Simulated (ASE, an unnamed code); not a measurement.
# Settings and their price: ThSb (Fm-3m) (64 atoms)

The cell holds 64 atoms: 32 Th and 32 Sb. Cell: a = 12.636 Å, b = 12.636 Å, c = 12.636 Å, α = 90.0°, β = 90.0°, γ = 90.0°. It derives from ThSb (Fm-3m), repeated 2×2×2. ThSb, space group Fm-3m, structure from the Crystallography Open Database, 2 x 2 x 2 conventional cells; every coordinate displaced by a Gaussian of 0.04 Å.

Geometry: as built.

Reference run: Kohn-Sham DFT, PBE, norm-conserving pseudopotentials, plane waves (unnamed code), cutoff 1088.46 eV, Γ point, fermi-dirac smearing of 0.05 eV.

| Property | Result |
| --- | --- |
| r.m.s. force component | 0.3536 eV/Å |
| pressure | 2.544 GPa |
| SCF cycles | 16 |
| time | 9.5 min on 4 threads of Arm Neoverse V2, shared host |

**Question.** The same geometry is run again with each of these changes. How far do the results move, and how long does each run take?
- cutoff 652 eV
- cutoff 870 eV
- dispersion D3(BJ)
- cutoff 1360 eV

Differences are against the plane-wave reference (Kohn-Sham DFT, PBE, norm-conserving pseudopotentials, plane waves), whose r.m.s. force component is 0.354 eV/Å. Energies are set beside the reference only for runs with its functional, potentials and electron count. The program adds a Pulay correction for the finite basis to its stress, so pressure follows the cutoff otherwise than in a code without one. Times are for 4 threads of Arm Neoverse V2, shared host. The reference's time includes the DOS and grids, which some other runs skip.

```tsv
run	Δ force, r.m.s. (meV/Å)	share of r.m.s. force (%)	Δ energy (meV/atom)	Δ pressure (GPa)	cycles	time	host memory (GiB)
reference	-	-	-	-	16	9.5 min	11
cutoff 652 eV	12.8	3.61	3090	-0.141	12	2.2 min	5.5
cutoff 870 eV	0.217	0.0613	99.5	-0.0112	16	4.1 min	8.1
dispersion D3(BJ)	0.856	0.242	-	-2.60	16	5.6 min	11
cutoff 1360 eV	0.029	0.0081	-0.640	-1.0e-4	16	22 min	13
```

The change to dispersion D3(BJ) moves the forces by 0.86 meV/Å r.m.s. (0.24 %). Among numerical settings the force difference runs from 0.029 meV/Å (cutoff 1360 eV) to 13 meV/Å (cutoff 652 eV). 

[Logs are printed without paths, hosts, clocks, repeated set-up lines and the standing remarks that a program may print on its own settings, such as how far it seeks lower states.]

[Hosts, paths, dates, database ids (printed as entryN), source tags and the programs' standing remarks are cut or masked in the printed files.]
